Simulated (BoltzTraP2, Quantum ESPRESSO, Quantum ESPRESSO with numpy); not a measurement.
# ZnSe (Stilleite): band edges, effective masses and transport

Aim: where do the bands of ZnSe (Stilleite) have their extrema, how heavy are electrons and holes, and what Seebeck coefficient follows?

Program: Quantum ESPRESSO 7.5. Level of theory: DFT LDA, scalar-relativistic, plane waves, PseudoDojo norm-conserving pseudopotentials. Results are calculated unless marked as measured.

Report form: the programs' logs are mostly left out.

### 1. Starting point

Symmetry: F-43m, No. 216, cubic system. Conventional cell: a = 5.668 Å, b = 5.668 Å, c = 5.668 Å, α = 90.00°, β = 90.00°, γ = 90.00°. Nearest to Zn lie 4 Se at 2.45 Å. Se has 4 Zn at 2.45 Å nearest. Farther neighbours and most contacts between anions are not listed.

### 2. A first look on a coarse mesh

A cheap first run: it tells metal from semiconductor and sets the mesh and the occupations of what follows.

probe.in reads:

```
&control
   calculation = 'scf'
   prefix = 'x'
   outdir = './tmp'
   pseudo_dir = './pseudo'
   tprnfor = .true.
   tstress = .true.
   verbosity = 'high'
/
&system
   ibrav = 0
   nat = 2
   ntyp = 2
   ecutwfc = 86.0
   occupations = 'smearing'
   smearing = 'gaussian'
   degauss = 0.01
/
&electrons
   conv_thr = 1.0d-07
   mixing_beta = 0.7
   electron_maxstep = 100
/
ATOMIC_SPECIES
 Zn     65.3800  Zn.upf
 Se     78.9710  Se.upf
CELL_PARAMETERS angstrom
     0.000000000    2.833800000    2.833800000
     2.833800000    0.000000000    2.833800000
     2.833800000    2.833800000    0.000000000
ATOMIC_POSITIONS crystal
 Zn     0.000000000   0.000000000   0.000000000
 Se     0.750000000   0.750000000   0.750000000
K_POINTS automatic
 6 6 6 0 0 0
```

Run with:

```console
$ OMP_NUM_THREADS=1 mpirun -n 8 pw.x -nk 8 -in probe.in > probe.out
```

Wall time 3.7 s (8 MPI ranks of Arm Neoverse V1, shared host); peak memory 0.08 GiB; 29 s of CPU time.

This step gave:

```yaml
free_energy: -8983.8601 eV
energy_per_atom: -4491.9301 eV
volume_per_atom: 22.76 Å³
pressure: -3.506 GPa
gap_on_the_ground_state_mesh: 1.028 eV
```

The cell starts stretched (-3.5 GPa), and the mesh shows a gap of 1.03 eV.

### 3. Ground state

The self-consistent density of the unstrained cell, on which its band runs build.

scf.in, as its differences from probe.in of step 2:

```diff
@@ -7,3 +7,2 @@
    tstress = .true.
-   verbosity = 'high'
 /
@@ -14,8 +13,7 @@
    ecutwfc = 86.0
-   occupations = 'smearing'
-   smearing = 'gaussian'
-   degauss = 0.01
+   occupations = 'fixed'
+   nbnd = 20
 /
 &electrons
-   conv_thr = 1.0d-07
+   conv_thr = 1.0d-12
    mixing_beta = 0.7
@@ -34,2 +32,2 @@
 K_POINTS automatic
- 6 6 6 0 0 0
+ 8 8 8 0 0 0
```

Run with:

```console
$ OMP_NUM_THREADS=1 mpirun -n 8 pw.x -nk 8 -in scf.in > scf.out
```

The job ended after 8 s (8 MPI ranks; peak memory 0.08 GiB; 63 s of CPU time).

Numbers from this step:

```yaml
free_energy: -8983.8662 eV
energy_per_atom: -4491.9331 eV
pressure: -3.505 GPa
gap_on_the_ground_state_mesh: 1.030 eV
```

At this level the gap is 1.03 eV on the k-mesh of the self-consistent run, which can miss the band edges.

### 4. Bands over the whole zone

A mesh of 20×20×20 points at fixed density shows where the extrema lie and feeds the interpolation.

nscf.in reads:

```
&control
  verbosity = 'high'
   calculation = 'nscf'
   prefix = 'x'
   outdir = './tmp'
   pseudo_dir = './pseudo'
/
&system
  nbnd = 26
   ibrav = 0
   nat = 2
   ntyp = 2
   ecutwfc = 86.0
   occupations = 'fixed'
/
&electrons
  diago_full_acc = .true.
  diago_thr_init = 1.0d-9
   conv_thr = 1.0d-12
   mixing_beta = 0.7
   electron_maxstep = 100
/
ATOMIC_SPECIES
 Zn     65.3800  Zn.upf
 Se     78.9710  Se.upf
CELL_PARAMETERS angstrom
     0.000000000    2.833800000    2.833800000
     2.833800000    0.000000000    2.833800000
     2.833800000    2.833800000    0.000000000
ATOMIC_POSITIONS crystal
 Zn     0.000000000   0.000000000   0.000000000
 Se     0.750000000   0.750000000   0.750000000
K_POINTS automatic
 20 20 20 0 0 0
```

Run with:

```console
$ OMP_NUM_THREADS=1 mpirun -n 8 pw.x -nk 8 -in nscf.in > nscf.out
```

It took 30 s on 8 MPI ranks; peak memory 0.08 GiB; 3.9 min of CPU time.

Numbers from this step:

```yaml
gap_on_the_band_mesh: 1.030 eV
```

### 5. Curvature at the band edges

Central differences along 13 directions give the curvature at each extremum. Two step lengths are used, which the caption names.

bands.in, as its differences from nscf.in of step 4:

```diff
@@ -2,3 +2,3 @@
   verbosity = 'high'
-   calculation = 'nscf'
+   calculation = 'bands'
    prefix = 'x'
@@ -32,3 +32,12 @@
  Se     0.750000000   0.750000000   0.750000000
-K_POINTS automatic
- 20 20 20 0 0 0
+K_POINTS crystal
+ 106
+   0.000000000  0.000000000  0.000000000 1
+   0.000000000  0.003608106  0.003608106 1
+   0.003608106  0.000000000  0.003608106 1
+   0.003608106  0.003608106  0.000000000 1
+   0.002551316  0.002551316  0.005102633 1
+  -0.002551316  0.002551316  0.000000000 1
+   0.002551316  0.005102633  0.002551316 1
+  -0.002551316  0.000000000  0.002551316 1
+      [... 98 more points cut here ...]
```

Run with:

```console
$ OMP_NUM_THREADS=1 mpirun -n 8 pw.x -nk 8 -in bands.in > bands.out
```

Run time: 15 s. Hardware: 8 MPI ranks; peak memory 0.09 GiB; 1.9 min of CPU time.

Numbers from this step:

* gap: 1.030 eV
* least direct gap at the extrema: 1.030 eV

Principal masses from central differences at 0.008 and 0.03 1/Å; none where several bands meet, where no mass tensor could be fitted or where the gap at the point is too small for a parabola; 0.04 and 0.08 1/Å away from Γ, where the plane-wave count jumps with k. Band extrema:

| band | point | k1 | k2 | k3 | valleys in the zone | degeneracy | E - E_VBM (eV) | direct gap there (eV) | m1 (m_e) | m2 (m_e) | m3 (m_e) | DOS mass of one valley (m_e) | conductivity mass (m_e) | non-parabolicity (1/eV) |
| --- | --- | --- | --- | --- | --- | --- | --- | --- | --- | --- | --- | --- | --- | --- |
| conduction | Γ | 0 | 0 | 0 | 1 | 1 | 1.03 | 1.03 | 0.0784 | 0.0784 | 0.0784 | 0.0784 | 0.0784 | 0.98 |
| valence | Γ | 0 | 0 | 0 | 1 | 3 | 0 | 1.03 | - | - | - | - | - | - |

Cartesian directions of the cell. Directional masses, by row:

| band | point | branch from the edge | offset from the edge (eV) | m along 100 (m_e) | m along 010 (m_e) | m along 001 (m_e) | m along 110 (m_e) | m along 101 (m_e) | m along 011 (m_e) | m along 111 (m_e) |
| --- | --- | --- | --- | --- | --- | --- | --- | --- | --- | --- |
| conduction | Γ | 1 | 0 | 0.0784 | 0.0784 | 0.0784 | 0.0784 | 0.0784 | 0.0784 | 0.0784 |
| valence | Γ | 1 | 0 | 0.593 | 0.593 | 0.593 | 3.24 | 3.24 | 3.24 | 1.3 |
| valence | Γ | 2 | 0 | 0.593 | 0.593 | 0.593 | 0.593 | 0.593 | 0.593 | 1.3 |
| valence | Γ | 3 | 0 | 0.0817 | 0.0817 | 0.0817 | 0.0735 | 0.0735 | 0.0735 | 0.0711 |

Band alignment, in eV, zero at the valence-band maximum:

|  | energy (eV) |
| --- | --- |
| conduction Γ | 1.03 |
| valence Γ | 0.00 |
| valence Γ | 0.00 |
| valence Γ | 0.00 |

The refined gap is 1.030 eV, within a few meV of the value on the ground-state mesh. The valence top is threefold here, which spin–orbit coupling would split.

### 6. Boltzmann transport at constant relaxation time

The bands are interpolated by star functions and summed on a fine mesh. With rigid bands and one relaxation time τ, the Seebeck coefficient is free of τ and the conductivities scale with it.

This step: DFT LDA, scalar-relativistic, plane waves, PseudoDojo norm-conserving pseudopotentials (Quantum ESPRESSO with numpy post-processing).

This step gave:

* hole density-of-states mass at 300 K: 1.85 m_e, all valleys
* electron density-of-states mass at 300 K: 0.0847 m_e, all valleys; rough where light
* gap used: 1.030 eV

Rigid bands, constant relaxation time; rows that the mesh does not resolve are left out; x, y and z agree. Transport, by row:

| T (K) | doping (cm^-3, + holes) | mu - E_VBM (eV) | S x (uV/K) | sigma/tau x (1/(Ω m s)) | kappa_e/tau x (W/(m K s)) | S² sigma/tau x (W/(m K² s)) | R_H, B along z (cm³/C) | Lorenz number (1e-8 V²/K²) | conductivity mass (m_e) | minority/majority carriers | mean S with tau ~ 1/DOS (uV/K) |
| --- | --- | --- | --- | --- | --- | --- | --- | --- | --- | --- | --- |
| 300 | -3.00e20 | 1.989 | -12.4 | 3.06e19 | 2.24e14 | 4.68e9 | -0.0197 | 2.44 | 0.276 | 8.20e-35 | 3.2 |
| 300 | -1.00e20 | 1.627 | -18.3 | 1.48e19 | 1.08e14 | 4.98e9 | -0.0618 | 2.42 | 0.19 | 3.00e-28 | -4.8 |
| 300 | -3.00e19 | 1.357 | -31.4 | 6.23e18 | 4.46e13 | 6.14e9 | -0.208 | 2.39 | 0.136 | 3.40e-23 | -10.6 |
| 300 | 1.00e17 | 0.1666 | 785.7 | 4.41e15 | 2.35e10 | 2.72e9 | 71.9 | 1.78 | 0.64 | 1.90e-14 | 735.5 |
| 300 | 1.00e18 | 0.107 | 587.4 | 4.41e16 | 2.35e11 | 1.52e10 | 7.19 | 1.78 | 0.639 | 1.90e-16 | 537.3 |
| 300 | 3.00e18 | 0.0783 | 492.8 | 1.32e17 | 7.05e11 | 3.21e10 | 2.39 | 1.78 | 0.639 | 2.10e-17 | 443.2 |
| 300 | 1.00e19 | 0.0463 | 389.6 | 4.42e17 | 2.36e12 | 6.71e10 | 0.713 | 1.78 | 0.637 | 1.80e-18 | 341.4 |
| 300 | 3.00e19 | 0.0153 | 296.4 | 1.33e18 | 7.15e12 | 1.17e11 | 0.234 | 1.79 | 0.634 | 1.80e-19 | 251.9 |
| 300 | 1.00e20 | -0.0245 | 197 | 4.50e18 | 2.48e13 | 1.75e11 | 0.0675 | 1.83 | 0.626 | 1.20e-20 | 161.2 |
| 300 | 3.00e20 | -0.0766 | 115 | 1.35e19 | 8.19e13 | 1.78e11 | 0.0214 | 2.02 | 0.627 | 5.30e-22 | 86.4 |
| 300 | 1.00e21 | -0.1817 | 56.5 | 4.23e19 | 2.93e14 | 1.35e11 | 0.00594 | 2.31 | 0.666 | 2.70e-24 | 35.1 |
| 600 | -3.00e20 | 1.982 | -24 | 3.04e19 | 4.44e14 | 1.76e10 | -0.0198 | 2.43 | 0.278 | 1.40e-17 | 7.3 |
| 600 | -1.00e20 | 1.619 | -36.4 | 1.47e19 | 2.11e14 | 1.94e10 | -0.0623 | 2.4 | 0.192 | 4.80e-14 | -5.6 |
| 600 | -3.00e19 | 1.346 | -64.1 | 6.06e18 | 8.26e13 | 2.49e10 | -0.21 | 2.27 | 0.14 | 3.10e-11 | -22.1 |
| 600 | -1.00e19 | 1.188 | -111.4 | 2.42e18 | 3.05e13 | 3.00e10 | -0.633 | 2.1 | 0.116 | 2.00e-9 | -47.3 |
| 600 | -3.00e18 | 1.077 | -188.8 | 8.01e17 | 9.28e12 | 2.85e10 | -2.11 | 1.93 | 0.106 | 5.60e-8 | -121.4 |
| 600 | -1.00e18 | 1.005 | -274.1 | 2.76e17 | 3.08e12 | 2.08e10 | -6.32 | 1.86 | 0.102 | 6.90e-7 | -208.3 |
| 600 | -1.00e17 | 0.878 | -467.8 | 2.81e16 | 3.08e11 | 6.16e9 | -63.2 | 1.82 | 0.1 | 8.00e-5 | -403.2 |
| 600 | 1.00e17 | 0.3903 | 866.5 | 4.39e15 | 5.29e10 | 3.30e9 | 64.4 | 2.01 | 0.642 | 8.10e-5 | 710.6 |
| 600 | 1.00e18 | 0.2712 | 669.2 | 4.39e16 | 4.66e11 | 1.97e10 | 6.47 | 1.77 | 0.642 | 8.10e-7 | 624.1 |
| 600 | 3.00e18 | 0.2142 | 574.6 | 1.32e17 | 1.40e12 | 4.35e10 | 2.15 | 1.77 | 0.642 | 9.00e-8 | 530.5 |
| 600 | 1.00e19 | 0.1514 | 471.1 | 4.39e17 | 4.66e12 | 9.74e10 | 0.646 | 1.77 | 0.642 | 8.00e-9 | 427.3 |
| 600 | 3.00e19 | 0.0928 | 377 | 1.32e18 | 1.41e13 | 1.87e11 | 0.214 | 1.78 | 0.642 | 8.60e-10 | 333.7 |
| 600 | 1.00e20 | 0.0243 | 275.3 | 4.38e18 | 4.77e13 | 3.32e11 | 0.0636 | 1.82 | 0.644 | 6.90e-11 | 233.6 |
| 600 | 3.00e20 | -0.0501 | 186.9 | 1.30e19 | 1.49e14 | 4.55e11 | 0.0206 | 1.91 | 0.65 | 5.40e-12 | 147.9 |
| 600 | 1.00e21 | -0.1698 | 105.8 | 4.16e19 | 5.29e14 | 4.66e11 | 0.00579 | 2.12 | 0.677 | 1.60e-13 | 72 |
| 900 | -1.00e20 | 1.605 | -55 | 1.44e19 | 3.04e14 | 4.36e10 | -0.063 | 2.34 | 0.196 | 3.70e-9 | -9.6 |
| 900 | -3.00e19 | 1.327 | -94.9 | 5.81e18 | 1.13e14 | 5.23e10 | -0.213 | 2.17 | 0.146 | 4.40e-7 | -36.8 |
| 900 | -1.00e19 | 1.159 | -155.2 | 2.26e18 | 4.06e13 | 5.45e10 | -0.643 | 2 | 0.125 | 1.20e-5 | -82.7 |
| 900 | -3.00e18 | 1.028 | -242.1 | 7.33e17 | 1.25e13 | 4.30e10 | -2.14 | 1.89 | 0.115 | 2.10e-4 | -167 |
| 900 | -1.00e18 | 0.9315 | -330.5 | 2.51e17 | 4.37e12 | 2.74e10 | -6.41 | 1.93 | 0.112 | 0.0022 | -256.3 |
| 900 | -1.00e17 | 0.7613 | -469.6 | 3.12e16 | 2.32e12 | 6.87e9 | -50.6 | 8.26 | - | 0.16 | -437.5 |
| 900 | 1.00e17 | 0.6209 | 125.4 | 1.01e16 | 5.78e12 | 1.59e8 | -67 | 63.5 | - | 0.16 | -581.6 |
| 900 | 1.00e18 | 0.4561 | 698.9 | 4.33e16 | 2.01e12 | 2.11e10 | 5.4 | 5.17 | 0.652 | 0.0024 | -151.3 |
| 900 | 3.00e18 | 0.3709 | 623.7 | 1.28e17 | 2.52e12 | 4.98e10 | 2.01 | 2.19 | 0.661 | 2.60e-4 | 398.9 |
| 900 | 1.00e19 | 0.277 | 522.4 | 4.26e17 | 7.06e12 | 1.16e11 | 0.609 | 1.84 | 0.662 | 2.30e-5 | 458.1 |
| 900 | 3.00e19 | 0.1904 | 428.3 | 1.28e18 | 2.09e13 | 2.34e11 | 0.203 | 1.82 | 0.662 | 2.60e-6 | 379.9 |
| 900 | 1.00e20 | 0.0919 | 326 | 4.24e18 | 7.00e13 | 4.51e11 | 0.0604 | 1.83 | 0.664 | 2.20e-7 | 279.9 |
| 900 | 3.00e20 | -0.0075 | 235.4 | 1.26e19 | 2.14e14 | 6.99e11 | 0.0198 | 1.89 | 0.67 | 2.00e-8 | 190.7 |
| 900 | 1.00e21 | -0.1484 | 145.9 | 4.08e19 | 7.45e14 | 8.68e11 | 0.00562 | 2.03 | 0.691 | 9.70e-10 | 104.3 |

Mean of the diagonal. Seebeck coefficient against p-type doping:

| p-type doping (cm^-3) | 300 K (μV/K) | 600 K (μV/K) | 900 K (μV/K) |
| --- | --- | --- | --- |
| 1.0e17 | 786 | 866 | 125 |
| 1.0e18 | 587 | 669 | 699 |
| 3.0e18 | 493 | 575 | 624 |
| 1.0e19 | 390 | 471 | 522 |
| 3.0e19 | 296 | 377 | 428 |
| 1.0e20 | 197 | 275 | 326 |
| 3.0e20 | 115 | 187 | 235 |
| 1.0e21 | 56.5 | 106 | 146 |

Table of density of states by energy, zero at the valence-band maximum; read off at these points:

| energy (eV) | density of states (states/eV/cell) |
| --- | --- |
| -1.50 | 1.75 |
| -1.40 | 1.74 |
| -1.30 | 1.72 |
| -1.20 | 1.73 |
| -1.10 | 1.70 |
| -1.00 | 1.73 |
| -0.90 | 1.73 |
| -0.88 | 1.80 |
| -0.80 | 1.31 |
| -0.70 | 1.02 |
| -0.60 | 0.867 |
| -0.50 | 0.725 |
| -0.40 | 0.614 |
| -0.30 | 0.499 |
| -0.20 | 0.396 |
| -0.10 | 0.252 |
| 0.00 | 0.024 |
| 0.10 | 0 |
| 0.20 | 0 |
| 0.30 | 0 |
| 0.40 | 0 |
| 0.50 | 0 |
| 0.60 | 0 |
| 0.70 | 0 |
| 0.80 | 0 |
| 0.90 | 0 |
| 1.00 | 0 |
| 1.10 | 0.003 |
| 1.20 | 0.00500 |
| 1.30 | 0.01 |
| 1.40 | 0.00600 |
| 1.50 | 0.014 |
| 1.60 | 0.018 |
| 1.70 | 0.0220 |
| 1.80 | 0.024 |
| 1.90 | 0.0210 |
| 2.00 | 0.039 |
| 2.10 | 0.044 |
| 2.20 | 0.056 |
| 2.30 | 0.0680 |
| 2.40 | 0.185 |
| 2.50 | 0.285 |

The hot, lightly doped rows show conduction by both carriers. Its onset is set by the gap, which a semilocal level does not get right.

Settings: bands on 20×20×20 points, 1607 star functions (5 a point), sums on 120×120×120; no shift of the gap.

The thermal density-of-states mass of electrons, 0.085 mₑ, agrees with 0.078 mₑ from the curvature and the valley count.

### 7. BoltzTraP2

BoltzTraP2 reads the same dense bands, as an independent check.

This step: DFT LDA, scalar-relativistic, plane waves, PseudoDojo norm-conserving pseudopotentials; rigid bands, constant relaxation time (BoltzTraP2 26.3.1).

Run with:

```console
$ btp2 -vv -n 8 interpolate -m 10 -e -0.1 -E 0.1 x.save
$ btp2 -vv -n 8 integrate interpolation.bt2 300:801:250
```

Wall time 7.1 s (8 threads); peak memory 0.64 GiB; 8.5 s of CPU time.

Resolved: 1.6 or more steps of the interpolation mesh to the thermal or Fermi wavevector, and some 400 points in the thermal shell; interpolated between the rows of .condtens and .halltens to the stated doping; x, y and z agree. Transport, by row:

| T (K) | doping (cm^-3, + holes) | mu - E_VBM (eV) | S x (uV/K) | sigma/tau x (1/(Ω m s)) | kappa_e/tau x (W/(m K s)) | R_H xyz, B along z (cm³/C) | resolved by the mesh |
| --- | --- | --- | --- | --- | --- | --- | --- |
| 300 | -1.00e21 | 2.436 | -32.7 | 6.88e19 | 5.71e14 | -0.00507 | yes |
| 300 | -3.00e20 | 1.989 | -18.7 | 3.02e19 | 2.31e14 | -0.0198 | yes |
| 300 | -1.00e20 | 1.626 | -13 | 1.56e19 | 1.04e14 | -0.0589 | no |
| 300 | -3.00e19 | 1.36 | -44.4 | 6.50e18 | 4.02e13 | -0.199 | no |
| 300 | -1.00e19 | 1.204 | -68.2 | 2.43e18 | 1.76e13 | -0.653 | no |
| 300 | -1.00e18 | 1.053 | -179.7 | 2.92e17 | 1.96e12 | -6.56 | no |
| 300 | 1.00e18 | 0.1073 | 588.2 | 4.35e16 | 2.34e11 | 6.83 | yes |
| 300 | 1.00e19 | 0.0465 | 390.5 | 4.36e17 | 2.36e12 | 0.684 | yes |
| 300 | 3.00e19 | 0.0155 | 297.2 | 1.32e18 | 7.16e12 | 0.229 | yes |
| 300 | 1.00e20 | -0.0244 | 198.3 | 4.46e18 | 2.48e13 | 0.0683 | yes |
| 300 | 3.00e20 | -0.0765 | 116.5 | 1.34e19 | 8.10e13 | 0.0217 | yes |
| 300 | 1.00e21 | -0.1814 | 55.9 | 4.20e19 | 2.94e14 | 0.00574 | yes |
| 550 | -1.00e21 | 2.421 | -51.3 | 7.12e19 | 1.09e15 | -0.00495 | yes |
| 550 | -3.00e20 | 1.983 | -22.9 | 3.05e19 | 4.04e14 | -0.0197 | yes |
| 550 | -1.00e20 | 1.62 | -32.4 | 1.50e19 | 1.94e14 | -0.0612 | yes |
| 550 | -3.00e19 | 1.35 | -60.8 | 6.07e18 | 7.59e13 | -0.21 | no |
| 550 | -1.00e19 | 1.191 | -102.2 | 2.41e18 | 2.84e13 | -0.642 | no |
| 550 | -1.00e18 | 1.013 | -261.5 | 2.76e17 | 2.86e12 | -6.42 | no |
| 550 | 1.00e18 | 0.2424 | 659.2 | 4.38e16 | 4.21e11 | 6.51 | yes |
| 550 | 1.00e19 | 0.1324 | 461.1 | 4.38e17 | 4.24e12 | 0.65 | yes |
| 550 | 3.00e19 | 0.0784 | 367.1 | 1.31e18 | 1.28e13 | 0.216 | yes |
| 550 | 1.00e20 | 0.0148 | 265.5 | 4.38e18 | 4.35e13 | 0.0643 | yes |
| 550 | 3.00e20 | -0.0556 | 177.4 | 1.30e19 | 1.37e14 | 0.0209 | yes |
| 550 | 1.00e21 | -0.1722 | 98 | 4.16e19 | 4.92e14 | 0.00579 | yes |
| 800 | -1.00e21 | 2.4 | -68.2 | 7.18e19 | 1.67e15 | -0.00496 | yes |
| 800 | -3.00e20 | 1.974 | -33.3 | 3.02e19 | 5.98e14 | -0.0198 | yes |
| 800 | -1.00e20 | 1.61 | -48.6 | 1.47e19 | 2.73e14 | -0.0621 | yes |
| 800 | -3.00e19 | 1.335 | -86 | 5.87e18 | 1.04e14 | -0.213 | no |
| 800 | -1.00e19 | 1.169 | -140.8 | 2.29e18 | 3.77e13 | -0.646 | no |
| 800 | -1.00e18 | 0.9565 | -313.1 | 2.56e17 | 3.83e12 | -6.47 | yes |
| 800 | 1.00e18 | 0.393 | 702.5 | 4.29e16 | 8.00e11 | 6.11 | yes |
| 800 | 1.00e19 | 0.2336 | 507.6 | 4.28e17 | 6.15e12 | 0.62 | yes |
| 800 | 3.00e19 | 0.1563 | 413.4 | 1.28e18 | 1.85e13 | 0.206 | yes |
| 800 | 1.00e20 | 0.0679 | 311.1 | 4.27e18 | 6.23e13 | 0.0615 | yes |
| 800 | 3.00e20 | -0.023 | 221 | 1.27e19 | 1.92e14 | 0.0201 | yes |
| 800 | 1.00e21 | -0.1564 | 133.4 | 4.09e19 | 6.73e14 | 0.00567 | yes |

Where its mesh resolves the carriers it lies within 7 µV/K of the own sums, in the mean over directions.

### 8. Results

| Quantity | Value |
| --- | --- |
| gap | 1.030 eV, direct |
| valence-band maximum | Γ |
| conduction-band minimum | Γ |
| electron masses (mₑ) | 0.0784, 0.0784, 0.0784 |
| hole masses along [100], from the top branch down (mₑ) | 0.593, 0.593, 0.0817 |
| hole masses along [111], from the top branch down (mₑ) | 1.3, 1.3, 0.0711 |
| Seebeck coefficient at 300 K, p-type 1e19 cm⁻³ (x, y, z) | 390, 390, 390 µV/K |

In words: ZnSe (Stilleite) has a direct gap of 1.03 eV at this level, from Γ to Γ, with conductivity masses of 0.078 mₑ (from the curvature) for electrons and 0.64 mₑ (thermal average) for holes. The conduction valley is nearly isotropic. The valence top is 3-fold degenerate, so holes have several branches whose masses depend on direction. Spin–orbit coupling, left out here, would split a branch off, which lowers the hole density of states and the p-type Seebeck coefficient. At 1e20 cm⁻³ and 300 K the power factor over τ is larger for holes, by a factor of 35; equal relaxation times are assumed, which favours heavy bands. At low doping and high temperature, carriers excited across this gap cut the Seebeck coefficient and raise the Lorenz number. BoltzTraP2 and the finer own interpolation differ by 1 µV/K in the median over 7 shared points, 6 at most. In a two-band k·p picture mₑ/m* = 1 + E_P/E_g, which gives a Kane energy of 12 eV: the mass scales with the gap, so a level that opens the gap makes the electrons heavier. Between 1e17 and 1e18 cm⁻³ the Seebeck coefficient of holes falls by 198 µV/K, the (k/e) ln 10 = 198 µV/K a decade of a non-degenerate gas. Semilocal functionals usually give gaps that are too small, and light masses that are too light along with them. Spin–orbit coupling is left out, which can shift and split bands of the heavier elements.

[Launcher and loader lines and one remark on files are left out of these logs.]

[Logs are printed without paths, hosts, clocks, repeated set-up lines and the standing remarks that a program may print on its own settings, such as how far it seeks lower states.]

[Hosts, paths, dates, database ids (printed as entryN), source tags and the programs' standing remarks are cut or masked in the printed files.]
